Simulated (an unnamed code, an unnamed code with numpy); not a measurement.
# BN under uniaxial strain along [110], part 3 of 3

How do the gap, the valleys and the masses of BN change under stress along [110]? The cell was relaxed beforehand at this level; its volume lies 1.4 % under that of the starting entry.

unnamed code; DFT r2SCAN, scalar-relativistic, plane waves, PAW; PAW set soft_1.

So far, gap on the ground-state mesh (eV): step 2 (tighter thresholds) 4.99; step 10 (band edges, strain -1 %) 4.91; step 12 (band edges, strain +1 %) 4.85; step 14 (band edges, strain -1.5 %) 4.86; step 16 (band edges, strain +1.5 %) 4.77.

### 18. Band edges, strain -2 %

File input.yaml:

```yaml
crystal:
  lattice:
    - [-0.0178941004, 1.7862388935, 1.8121870149]
    - [1.7862388935, -0.0178941004, 1.8121870149]
    - [1.7683447931, 1.7683447931, 0.0]
  atoms:
    - { symbol: B, position: [-0.0001549396, -0.0001549396, 0.0001549396] }
    - { symbol: "N", position: [0.2501549396, 0.2501549396, 0.2498450604] }
kpoints:
  mp_grid: { grid: [8, 8, 8] }
hamiltonian:
  xc: r2scan
  pseudopotentials: { kind: paw, paw: { folder: soft_1 } }
scf:
  occupations: { method: gaussian, width: 0.01 }
  n_extra_bands: 8
output:
  eigenvalues: true
  eigenstates:
    kpoints:
      - [0.0, 0.5, 0.5]
      - [-2.2783e-05, 0.50227431, 0.502251527]
      - [0.00227431, 0.499977217, 0.502251527]
      - [0.002307348, 0.502307348, 0.5]
      - [0.00159207, 0.50159207, 0.503184139]
      - [-0.00162429, 0.50162429, 0.5]
      - [0.001615431, 0.503239722, 0.50159207]
      - [-0.001647652, 0.499976638, 0.50159207]
      [... 151 more points cut here ...]
checkpoint:
  read: start.run
  write: ck
  compress: false
  write_wavefunctions: false
  write_every: 100000
```

The run is started by

```bash
$ dft run input.yaml --threads 4 --pin off --max-ram 9216MiB --backend cpu --events-out ev --progress --plain --runs-dir out
```

Numbers of over 12 decimals in the logs are rounded to 6 here.

Log:

```text
[...]
Crystal: 2 atoms, lattice volume = 11.563 Å³
Basis set: ecut = 500 eV, 295 PW (Γ), exchange–correlation on 80×80×80 points (64 copies of the dense FFT grid, shifted against one another)
Bands: 12, of which v1, the nominal top of the filled ones, is band 4 counted from 1 (3 counted from 0)
Symmetry: 4 space group operations
[...]
k-points: 95 of 512 (time reversal used)
[...]
Fermi energy:    13.862460 eV
[...]
--- Band table (eV; the first three rows and the last of 95) ---
  k-point 0: bands = [-10.1980, 11.2363, 11.3338, 11.4539, 20.6974, 20.9692, 21.2481, 22.8296, ... 4 higher]
  k-point 1: bands = [-9.7929, 9.4323, 10.8761, 10.9370, 21.2592, 21.3424, 21.8119, 24.1682, ... 4 higher]
  k-point 2: bands = [-8.6176, 5.6299, 10.0167, 10.1627, 21.7078, 22.4297, 22.7160, 26.3257, ... 4 higher]
  k-point 94: bands = [-4.4734, 1.7382, 6.0800, 6.4850, 16.5064, 21.5678, 30.9457, 30.9664, ... 4 higher]
[key lines of the parts left out:]
SCF converged after 2 iterations
Free energy (F): -543.994970 eV
```

Wall time 1.4 s (4 threads of Arm Neoverse V1, shared host); peak memory 0.28 GiB; 5.1 s of CPU time.

Principal masses from central differences at 0.008 and 0.03 1/Å; none where several bands meet, where no mass tensor could be fitted or where the gap at the point is too small for a parabola. Band extrema:

```csv
band,point,k1,k2,k3,valleys in the zone,degeneracy,E - E_VBM (eV),direct gap there (eV),m1 (m_e),m2 (m_e),m3 (m_e),DOS mass of one valley (m_e),conductivity mass (m_e),non-parabolicity (1/eV)
conduction,X,0,0.5,0.5,2,1,4.817,10.19,0.29,0.293,0.854,0.417,0.373,-
conduction,X,0.5,0.5,0,1,1,5.053,10.02,0.263,0.322,0.885,0.421,0.373,-
valence,Γ,0,0,0,1,1,0,9.243,0.266,0.535,3.95,0.825,0.51,-
```

The gap is 4.817 eV, -177 meV against the first member of the series.

### 19. Cell, strain +2 %

input.yaml, the sections that differ from step 18:

```yaml
crystal:
  lattice:
    - [0.017993078, 1.8225290537, 1.7968015204]
    - [1.8225290537, 0.017993078, 1.7968015204]
    - [1.8405221316, 1.8405221316, 0.0]
  atoms:
    - { symbol: B, position: [0.0, 0.0, 0.0] }
    - { symbol: "N", position: [0.25, 0.25, 0.25] }
scf:
  occupations: { method: gaussian, width: 0.02 }
output:
  forces: true
  stress: true
  eigenvalues: true
relax:
  adjacent_minimum: "off"
  f_tol: 0.001
  max_steps: 60
# kpoints, hamiltonian: as in step 18
# checkpoint: removed
```

Log:

```text
[...]
Crystal: 2 atoms, lattice volume = 11.935 Å³
Basis set: ecut = 500 eV, 315 PW (Γ), exchange–correlation on 80×80×80 points (64 copies of the dense FFT grid, shifted against one another)
Bands: 8, of which v1, the nominal top of the filled ones, is band 4 counted from 1 (3 counted from 0)
Symmetry: 4 space group operations
[...]
-8.690242      -8.691601       0.000000
        0.000000       0.000000       0.003201
  P = ⅓ Tr σ = -5.7933 GPa (-57.933 kbar)
--- Band table (eV; the first three rows and the last of 95) ---
[...]
--- Relaxed structure (2 steps of the walk, 2 accepted, 0 SCFs on fresh bases) ---
  F+E_penalty+E_count = -543.99624705 eV   max|allowed force component| = 9.641e-4 eV/Å
  atoms:
    - { symbol: B, position: [0.0, 0.0, 0.0] }
    - { symbol: N, position: [0.25, 0.25, 0.250000] }
[key lines of the parts left out:]
SCF converged after 2 iterations
Free energy (F): -543.996247 eV
Fermi energy:    13.266966 eV
```

Wall time 2.5 s (4 threads); peak memory 0.31 GiB.

With a free strain of +0.01 % and -0.42 %, built into this cell, the stress on the free axes is gone.

### 20. Band edges, strain +2 %

File input.yaml:

```yaml
crystal:
  lattice:
    - [0.017993078, 1.8225290537, 1.7968015204]
    - [1.8225290537, 0.017993078, 1.7968015204]
    - [1.8405221316, 1.8405221316, -1.0e-10]
  atoms:
    - { symbol: B, position: [0.0, 0.0, 0.0] }
    - { symbol: "N", position: [0.25, 0.25, 0.25] }
kpoints:
  mp_grid: { grid: [8, 8, 8] }
hamiltonian:
  xc: r2scan
  pseudopotentials: { kind: paw, paw: { folder: soft_1 } }
scf:
  occupations: { method: gaussian, width: 0.01 }
  n_extra_bands: 8
output:
  eigenvalues: true
  eigenstates:
    kpoints:
      - [0.0, 0.5, 0.5]
      - [2.2909e-05, 0.502320516, 0.502343426]
      - [0.002320516, 0.500022909, 0.502343426]
      - [0.002287759, 0.502287759, 0.5]
      - [0.001657052, 0.501657052, 0.503314104]
      - [-0.001624653, 0.501624653, 0.5]
      - [0.001633889, 0.503258542, 0.501657052]
      - [-0.00160149, 0.500023163, 0.501657052]
      [... 151 more points cut here ...]
checkpoint:
  read: start.run
  write: ck
  compress: false
  write_wavefunctions: false
  write_every: 100000
```

Log:

```text
[...]
Crystal: 2 atoms, lattice volume = 11.935 Å³
Basis set: ecut = 500 eV, 315 PW (Γ), exchange–correlation on 80×80×80 points (64 copies of the dense FFT grid, shifted against one another)
Bands: 12, of which v1, the nominal top of the filled ones, is band 4 counted from 1 (3 counted from 0)
Symmetry: 4 space group operations
[...]
k-points: 95 of 512 (time reversal used)
[...]
Fermi energy:    13.266965 eV
[...]
--- Band table (eV; the first three rows and the last of 95) ---
  k-point 0: bands = [-10.3411, 10.7538, 10.8174, 10.9182, 20.1064, 20.1534, 20.6380, 21.7796, ... 4 higher]
  k-point 1: bands = [-9.9582, 8.8208, 10.4291, 10.5116, 20.5588, 20.9138, 21.1970, 22.8502, ... 4 higher]
  k-point 2: bands = [-8.8518, 5.0796, 9.6518, 9.8091, 21.1666, 21.8182, 22.1061, 25.0964, ... 4 higher]
  k-point 94: bands = [-4.5913, 1.7228, 5.4818, 5.8431, 15.6157, 20.3959, 29.9649, 29.9975, ... 4 higher]
[key lines of the parts left out:]
SCF converged after 2 iterations
Free energy (F): -543.996247 eV
```

The job ended after 1.7 s (4 threads; peak memory 0.28 GiB; 6.1 s of CPU time).

Principal masses from central differences at 0.008 and 0.03 1/Å; none where several bands meet, where no mass tensor could be fitted or where the gap at the point is too small for a parabola. Band extrema:

```csv
band,point,k1,k2,k3,valleys in the zone,degeneracy,E - E_VBM (eV),direct gap there (eV),m1 (m_e),m2 (m_e),m3 (m_e),DOS mass of one valley (m_e),conductivity mass (m_e),non-parabolicity (1/eV)
conduction,X,0,0.5,0.5,2,1,4.972,10.02,0.29,0.293,0.889,0.423,0.376,-
conduction,X,0.5,0.5,0,1,1,4.697,9.773,0.269,0.327,0.854,0.422,0.377,-
valence,Γ,0,0,0,1,1,0,9.188,0.477,0.479,0.575,0.509,0.507,-
```

The gap is 4.697 eV, -297 meV against the first member of the series.

### 21. The series

This step: DFT r2SCAN, scalar-relativistic, plane waves, PAW; PAW set soft_1 (unnamed code with numpy post-processing).

Strain along 110 imposed, the two axes across it free; first free axis [1-10], second 001. Series, by row:

```csv
imposed strain,strain of the first free axis,strain of the second free axis,pressure (GPa),volume (Å³/atom),gap (eV),VBM,CBM,electron conductivity mass (m_e),hole conductivity mass (m_e),next valence level below the top (eV),next conduction valley above the bottom (eV)
-0.02,-1.70e-4,0.0043,6.61,5.781,4.817,Γ,"X (0,0.5,0.5)",0.373,0.51,-,0.2354
-0.015,-1.10e-4,0.00322,4.88,5.805,4.865,Γ,"X (0,0.5,0.5)",0.374,0.508,0.0847,0.1806
-0.01,-6.00e-5,0.00213,3.2,5.828,4.91,Γ,"X (0,0.5,0.5)",0.374,0.516,0.0529,0.1228
-0.005,-3.00e-5,0.00107,1.57,5.852,4.953,Γ,"X (0,0.5,0.5)",0.374,-,0.0247,0.0627
0,0,0,0,5.875,4.994,Γ,"X (0,-0.5,-0.5)",0.375,0.648,-,-
0.005,3.00e-5,-0.00107,-1.53,5.898,4.922,Γ,"X (0.5,0.5,0)",0.375,-,0.0249,0.0654
0.01,6.00e-5,-0.00213,-3,5.922,4.848,Γ,"X (0.5,0.5,0)",0.376,0.505,0.05,0.1331
0.015,5.00e-5,-0.00318,-4.42,5.945,4.773,Γ,"X (0.5,0.5,0)",0.377,0.506,0.075,0.2025
0.02,6.00e-5,-0.00423,-5.79,5.968,4.697,Γ,"X (0.5,0.5,0)",0.377,0.507,0.1009,0.2742
```

### 22. Summary of results

```yaml
strain_minus_2: gap 4.817 eV, electron conductivity mass 0.373 mₑ
strain_minus_1p5: gap 4.865 eV, electron conductivity mass 0.374 mₑ
strain_minus_1: gap 4.910 eV, electron conductivity mass 0.374 mₑ
strain_minus_0p5: gap 4.953 eV, electron conductivity mass 0.374 mₑ
strain_plus_0: gap 4.994 eV, electron conductivity mass 0.375 mₑ
strain_plus_0p5: gap 4.922 eV, electron conductivity mass 0.375 mₑ
strain_plus_1: gap 4.848 eV, electron conductivity mass 0.376 mₑ
strain_plus_1p5: gap 4.773 eV, electron conductivity mass 0.377 mₑ
strain_plus_2: gap 4.697 eV, electron conductivity mass 0.377 mₑ
```

**Reading.** Under compression the gap changes by -89 meV for each per cent of compression (line through 5 points, worst residual 2 meV). Under tension the gap changes by -148 meV for each per cent of tension (line through 5 points, worst residual 1 meV). At small strain [1-10] responds with 0.01 times the imposed strain, and [001] with -0.21 times. The strain splits the valence top: the next level lies 53 meV below it at -1 % and 50 meV below it at +1 %. Without spin–orbit coupling, spacings that are not well above its splitting, and the hole masses, are not those of the real crystal. The structure type is kept, and no dislocations or phase changes relieve the strain. Valleys keep the names that they have in the unstrained crystal. The electron mass in the table averages three directions; which valleys are lowest decides the masses in and across the plane. Masses in the series are curvatures where the edge is a single band and thermal averages where it is degenerate or crowded, so they are not all alike in kind. Semilocal functionals usually give gaps that are too small, and light masses that are too light along with them. Principal masses come from a fit over all directions and scatter against single directions by up to about 15 % where the bands are not parabolic. The PAW files were made for PBE, whichever functional acts on the valence electrons.

[Launcher and loader lines and one remark on files are left out of these logs.]

[Logs are printed without paths, hosts, clocks, repeated set-up lines and the standing remarks that a program may print on its own settings, such as how far it seeks lower states.]

[Hosts, paths, dates, database ids (printed as entryN), source tags and the programs' standing remarks are cut or masked in the printed files.]
